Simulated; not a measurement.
# Tl_Zn in ZnS (F-43m), charge −1, part 2 of 2

One charge state (−1) of a substitutional impurity in ZnS (F-43m), run in a cell of 54 host atoms with 1 Zn taken out and 1 Tl put in.

Plane-wave PAW DFT, r2SCAN; relaxation and single points of a defect supercell at fixed charge in a uniform background.

So far: Set-up; Relaxing the atoms, r2SCAN.

## (3) Single point on the relaxed structure

Level of this step: plane-wave PAW DFT, r2SCAN; single point of a charged defect supercell on the structure relaxed with r2SCAN; PAW set soft_1.

The relaxed structure is kept and the sampling changed to a 2×2×2 shifted mesh. This run also reports how far each state near the gap is spread.

The sampling is now a 2×2×2 shifted mesh.

The input, qm1.point/input.yaml:

```yaml
crystal:
  checkpoint: "../qm1.relax.run"
  host: checkpoint
total_charge: -1
basis:
  ecutwfc: 500
  xc_grid: 2
hamiltonian:
  xc: r2scan
  pseudopotentials: { kind: paw, paw: { folder: soft_1 } }
kpoints:
  mp_grid: { grid: [2, 2, 2], shift: [0.5, 0.5, 0.5] }
scf:
  occupations: { method: fermi_dirac, width: 0.01 }
  max_iter: 60
output:
  forces: true
  eigenvalues: true
  charged_corrections:
    epsilon: 6.09
    static_epsilon: 9.21
    defect_position: [0.666667, 0.333333, 0.666667]
  eigenstates: { localisation: true }
  populations: true
  band_densities: [{ bands: [v1, v1] }, { bands: [c1, c1] }]
  write_density: true
  write_potential: true
  volumetric_format: npy
  elf: true
checkpoint:
  read: "../qm1.relax.run"
  write: "../qm1.point.run"
  compress: false
  write_wavefunctions: false
  write_every: 100000
```

Launch:

```console
$ dft run input.yaml --threads 4 --pin off --max-ram 15073MiB --backend cpu --events-out ev --progress --plain --runs-dir out
```

Numbers of over 12 decimals in the logs are rounded to 6 here.

What it wrote:

```text
[...]
crystal.checkpoint: the structure is that of <dir>, a `relax` run, at its step 14: its result, under r2scan at a charge of -1 e; 54 atoms read, 0 with a starting moment; crystal.structure_sha256 for this input is
[...]
Crystal: 54 atoms, lattice volume = 1057.178 Å³
Basis set: ecut = 500 eV, 26813 PW (Γ), exchange–correlation on 180×180×180 points (8 copies of the dense FFT grid, shifted against one another)
Bands: 298, of which v1, the nominal top of the filled ones, is band 244 counted from 1 (243 counted from 0)
Symmetry: 1 space group operations
[...]
k-points: 4 of 8 (time reversal used)
[...]
SCF iter   8: F=-122427.294056 eV  HF=-122427.294056 eV  |F-HF|=1.93e-8  |Δ(HF+E_count)|=   2.91e-8  Δρ=1.97e-6  dr2=2.69e-8  dr2_τ=4.23e-10  ethr=1.18e-11  ⟨swp⟩=9.0  Hψ=8559  notcnv=0
SCF 1 converged in 8 iterations: F = -122427.294056 eV  dr2 = 2.69e-8
[...]
SCF converged after 8 iterations
Free energy (F): -122427.294056 eV
[...]
Internal energy: -122427.294056 eV  (E = F + TS)
E sigma→0 (E₀):  -122427.294056 eV
Fermi energy:    8.236485 eV
[...]
--- Forces (eV/Å), atoms counted from 1 ---
  atom   1  Zn     0.01985679     0.01735193     0.02173734
  atom   2  S      0.00841926    -0.04169533     0.00626253
  [... 8 atoms left out ...]
  atom  11  Zn     0.01069710     0.02278513     0.02373600
  [... 10 atoms left out ...]
  atom  22  S     -0.05049489    -0.05107292    -0.04916131
  [... 1 atom left out ...]
  atom  24  S      0.00903466     0.00643446    -0.09252033
  [... 3 atoms left out ...]
  atom  28  S      0.00823364    -0.09683678     0.00701207
  atom  29  Zn     0.02783835     0.03180068     0.03352658
  [... 10 atoms left out ...]
  atom  40  S     -0.09781976     0.00709537     0.00712505
  atom  41  Zn     0.03243418     0.02743155     0.03496694
  [... 1 atom left out ...]
  atom  43  Zn     0.02111403     0.02134536     0.01202793
  [... 1 atom left out ...]
  atom  45  Zn     0.03211039     0.03352282     0.02642739
  [... 1 atom left out ...]
  atom  47  Tl    -0.00042809     0.00095950     0.00071055
  [... 7 atoms left out ...]
  max |Σ_I F_I| component: 9.51e-4 eV/Å
--- Charged-cell corrections in eV (Makov–Payne, q = -1.000 e, ε = 6.090 of the electrons, 9.210 with the ions) ---
[...]
E_corr1          = +0.335193  (monopole, q²α_M/2εL)
  F Makov-Payne    = n/a  (the rows are of the electrons' constant alone; dft place-levels tells what screens the charge)
[...]
--- Band table (eV) ---
[...]
[... further k-points left out ...]
--- Löwdin populations: 54 sites ---
  site symbol       q [e]
     0     Zn     10.6791
     1      S      7.1306
  [... 8 atoms left out ...]
    10     Zn     10.6607
  [... 10 atoms left out ...]
    21      S      6.9886
  [... 1 atom left out ...]
    23      S      7.0135
  [... 3 atoms left out ...]
    27      S      7.0132
    28     Zn     10.6808
  [... 10 atoms left out ...]
    39      S      7.0132
    40     Zn     10.6808
  [... 1 atom left out ...]
    42     Zn     10.6606
  [... 1 atom left out ...]
    44     Zn     10.6808
  [... 1 atom left out ...]
    46     Tl     13.2545
  [... 7 atoms left out ...]
  spilling = 0.010467 (of n_electrons = 488.000000)
--- Band densities, each state counted as filled ---
  window                                       electrons  max residual (eV)  cut levels
  bands: [v1, v1]                               2.000000             2.4e-9           0
  bands: [c1, c1]                               2.000000             1.7e-4           0
```

Elapsed: 4 min, on 4 threads of Arm Neoverse V1, shared host; peak memory 7.2 GiB; 15 min of CPU time.

Under r2SCAN at a 2×2×2 shifted mesh the largest force component on this structure is 0.10 eV/Å.

States next to the filling edge at the first k-point, on the run's own zero (eigenstates.tsv). The participation number counts the atoms that a state is spread over, of 54; bands count from 0.

| spin | band | energy (eV) | occupation | participation | largest share on | share |
| --- | --- | --- | --- | --- | --- | --- |
| both | 238 | 5.346 | 2.00 | 18.0 | S16 | 0.09 |
| both | 239 | 5.401 | 2.00 | 32.1 | S28 | 0.07 |
| both | 240 | 5.401 | 2.00 | 32.1 | S40 | 0.06 |
| both | 241 | 5.903 | 2.00 | 14.7 | S40 | 0.15 |
| both | 242 | 5.904 | 2.00 | 14.7 | S24 | 0.17 |
| both | 243 | 7.135 | 2.00 | 6.0 | Tl47 | 0.28 |
| both | 244 | 8.892 | 0.00 | 50.4 | Zn1 | 0.03 |
| both | 245 | 9.553 | 0.00 | 43.2 | Zn1 | 0.03 |
| both | 246 | 9.689 | 0.00 | 42.1 | Zn21 | 0.06 |
| both | 247 | 9.889 | 0.00 | 49.4 | Zn43 | 0.03 |
| both | 248 | 9.889 | 0.00 | 49.4 | Zn11 | 0.03 |

Under r2SCAN at the first k-point of a 2×2×2 shifted mesh, the highest filled state is spread over 6 of 54 atoms, and the lowest empty one, 1.76 eV above it, is spread over 50 of 54 atoms.

Valence electrons by atom (Löwdin), nearest atoms first, with the excess over far atoms of the same element, which can also hold differences between inequivalent host sites (the log counts sites from 0):

| atom | distance from the centre (Å) | electrons | excess |
| --- | --- | --- | --- |
| Tl47 | 0.89 | 13.254 | - |
| S22 | 2.10 | 6.989 | -0.150 |
| S40 | 2.86 | 7.013 | -0.126 |
| S24 | 2.86 | 7.014 | -0.125 |
| S28 | 2.87 | 7.013 | -0.126 |
| Zn41 | 3.68 | 10.681 | 0.002 |
| Zn29 | 3.68 | 10.681 | 0.002 |
| Zn45 | 3.69 | 10.681 | 0.002 |

Smooth density of the highest filled band in the ac plane at fractional y = 0.333, through the centre, with atoms of Zn and Tl within 0.45 Å of it.

Values in Å⁻³, 13 rows by 16 columns, each cell a mean:
```
0.000 0.000 0.000 0.000 0.000 0.005 0.001 0.005 0.018 0.010 0.001 0.001 0.000 0.000 0.000 0.000
0.000 0.000 0.000 0.000 0.000 0.000 0.000 0.004 0.018 0.012 0.003 0.006 0.002 0.001 0.001 0.000
0.000 0.000 0.000 0.000 0.000 0.000 0.000 0.000 0.001 0.009 0.040 0.051 0.030 0.006 0.000 0.000
0.001 0.000 0.000 0.000 0.000 0.000 0.000 0.000 0.000 0.011 0.029 0.013 0.059 0.022 0.002 0.001
0.006 0.001 0.000 0.000 0.000 0.002 0.001 0.000 0.002 0.002 0.010 0.021 0.048 0.015 0.002 0.002
0.000 0.000 0.000 0.000 0.001 0.000 0.000 0.000 0.001 0.004 0.002 0.005 0.008 0.004 0.023 0.011
0.001 0.001 0.000 0.000 0.000 0.000 0.000 0.000 0.001 0.001 0.001 0.000 0.000 0.003 0.016 0.010
0.001 0.001 0.001 0.000 0.000 0.000 0.000 0.000 0.000 0.000 0.000 0.000 0.000 0.000 0.001 0.001
0.011 0.002 0.002 0.001 0.000 0.001 0.000 0.000 0.000 0.000 0.002 0.001 0.000 0.000 0.000 0.006
0.003 0.002 0.004 0.003 0.000 0.000 0.000 0.000 0.000 0.001 0.000 0.000 0.000 0.000 0.000 0.000
0.000 0.000 0.001 0.002 0.004 0.002 0.000 0.000 0.000 0.000 0.000 0.000 0.000 0.000 0.000 0.000
0.000 0.000 0.000 0.001 0.003 0.002 0.001 0.001 0.000 0.000 0.000 0.000 0.000 0.000 0.000 0.000
0.000 0.000 0.000 0.000 0.004 0.010 0.001 0.001 0.000 0.000 0.006 0.001 0.000 0.000 0.000 0.000
```
Columns run along a (11.4 Å), rows up along c (11.4 Å). Atoms in or near the plane, at fractional coordinates: Zn at (0.00, 0.00), Zn at (0.00, 0.32), Zn at (0.01, 0.66), Zn at (0.32, 0.00), Zn at (0.33, 0.33), Zn at (0.35, 0.66), Zn at (0.66, 0.01), Zn at (0.66, 0.35), Tl at (0.70, 0.70).

Smooth density of the lowest empty band in the ac plane at fractional y = 0.333, through the centre, with atoms of Zn and Tl within 0.45 Å of it.

Ten steps, logarithmic in the rise over the least value, from '0' (0.02 × 1e-2 Å⁻³) to '9' (1.76 × 1e-2 Å⁻³), each cell a mean:
```
86554554457644434444577664443236
45543565335555411345666664466423
44433576535666530134567765456653
44443456534566553222356776545554
54443333235666655555334677664344
66544332345666655677744456776655
66654333445566655678853645677766
97654322347866654457996343466657
88554321135775545545799864245655
44554344324455536775468886324544
44554455533566645777535676412444
45555455433456655566544555420134
55555554433455666543455555554224
44555555555555566665566666666544
44444456556566555665666766666654
85333345558856544454697566556647
86321233346765433333355454444456
43331244334555534442134432354334
55543234433556545554212322467644
55655322333455554444322333356655
55665543112345555443444443333444
66666654322344555555566554444445
66666555444444555555666665444555
86665555469744455444797665444458
```
Columns run along a (11.4 Å), rows up along c (11.4 Å). Atoms in or near the plane, at fractional coordinates: Zn at (0.00, 0.00), Zn at (0.00, 0.32), Zn at (0.01, 0.66), Zn at (0.32, 0.00), Zn at (0.33, 0.33), Zn at (0.35, 0.66), Zn at (0.66, 0.01), Zn at (0.66, 0.35), Tl at (0.70, 0.70).

Valence density in the ac plane at fractional y = 0.333, through the centre, with atoms of Zn and Tl within 0.45 Å of it. It is the smooth field of the valence electrons, not physical close to the nuclei.

Ten steps, logarithmic in the rise over the least value, from '0' (0 e/Å³) to '9' (31 e/Å³), each cell a mean:
```
86311111147742111111476311111136
33211222112321111111122211122212
11101222211000001111000001122221
00000112211000000011110000012221
00000001111000000001222100001111
10000000111100000001344421000111
42000000135410000001356542000134
97210000148962100000135553100137
98411111126873111211113443110125
34311222212332112222100111111111
11111122221111012222210000011111
10000012221000001122210000001111
10000001111000000011110000000111
10000000111100000012211000000111
31000001245310000013674100000134
95200001269841000013798310000148
97311111137852111111366411111136
44311222212332112222112211222212
11111222211110012222110001122221
00000112211000001122110000012221
00000011111000000011110000001111
10000001121000000012210000000111
31000001356310000014663100000245
95100001379731111114897310000259
```
Columns run along a (11.4 Å), rows up along c (11.4 Å). Atoms in or near the plane, at fractional coordinates: Zn at (0.00, 0.00), Zn at (0.00, 0.32), Zn at (0.01, 0.66), Zn at (0.32, 0.00), Zn at (0.33, 0.33), Zn at (0.35, 0.66), Zn at (0.66, 0.01), Zn at (0.66, 0.35), Tl at (0.70, 0.70).

From the caveats of place-levels on the r2SCAN run of this state at a 2×2×2 shifted mesh, each cut to its opening words:

- charge −1: its alignment with the host at atomic sites is doubtful: the mean over the far sites moves by +0.2049 eV from their farther parts to their nearer, more than [...]

## (4) Summary of results

```
charge                                                                 : −1
total moment                                                           : none, the run has no spin polarisation
energy gained in the first finished relaxation of this state as set up : 3.75 eV, from the randomly displaced start
largest displacement from the ideal sites                              : 0.88 Å
neighbours of Tl47                                                     : S 2.73, S 2.73, S 2.73, S 2.99, Zn 3.21, Zn 3.21, Zn 3.21 Å
correction by place-levels, image charge and alignment (r2SCAN)        : 0.02 eV
move of Tl47 off its site                                              : 0.88 Å
highest filled state at the first k-point                              : spread over 6 of 54 atoms
lowest empty state at the first k-point                                : 1.76 eV above it, spread over 50 of 54 atoms
```

**Reading.** At charge −1 the cell relaxes by 3.75 eV from its start (a figure that depends in part on that start) in its first finished relaxation; after the last one (r2SCAN) atoms stand up to 0.88 Å from the ideal sites; at the first k-point the highest filled state is spread over 6 of 54 atoms and the lowest empty one lies 1.76 eV above it. place-levels (r2SCAN) holds charge −1 at 0 μB, and puts (0/−1) at 2.28 eV above the valence top, with a gap of 2.70 eV. The energy fell by 3.746 eV from the randomly displaced start; against the sites as typed, Tl47 ends farthest off, by 0.88 Å, once the mean shift is taken out. Tl47 ends 0.89 Å from where it was put, so the defect's name tells the start alone. Against a neutral run at the same places, place-levels reads the difference in charge as narrow (1.34 Å where it is widest against the cell, wide from 1.62 Å); the carrier so read can be that of either run. What this leaves open: r2SCAN makes the gap too small and tends to spread out bound carriers; spin–orbit coupling, which can matter with heavy atoms, is left out.

[Logs are printed without paths, hosts, clocks, repeated set-up lines and the standing remarks that a program may print on its own settings, such as how far it seeks lower states.]

[Hosts, paths, dates, database ids (printed as entryN), source tags and the programs' standing remarks are cut or masked in the printed files.]

[A defect's name tells the site on which it was built; relaxed atoms can leave that site.]

[For some hosts the program warned that the k-mesh of the response run may be too coarse for force constants and the static dielectric constant; such warnings are not shown here.]
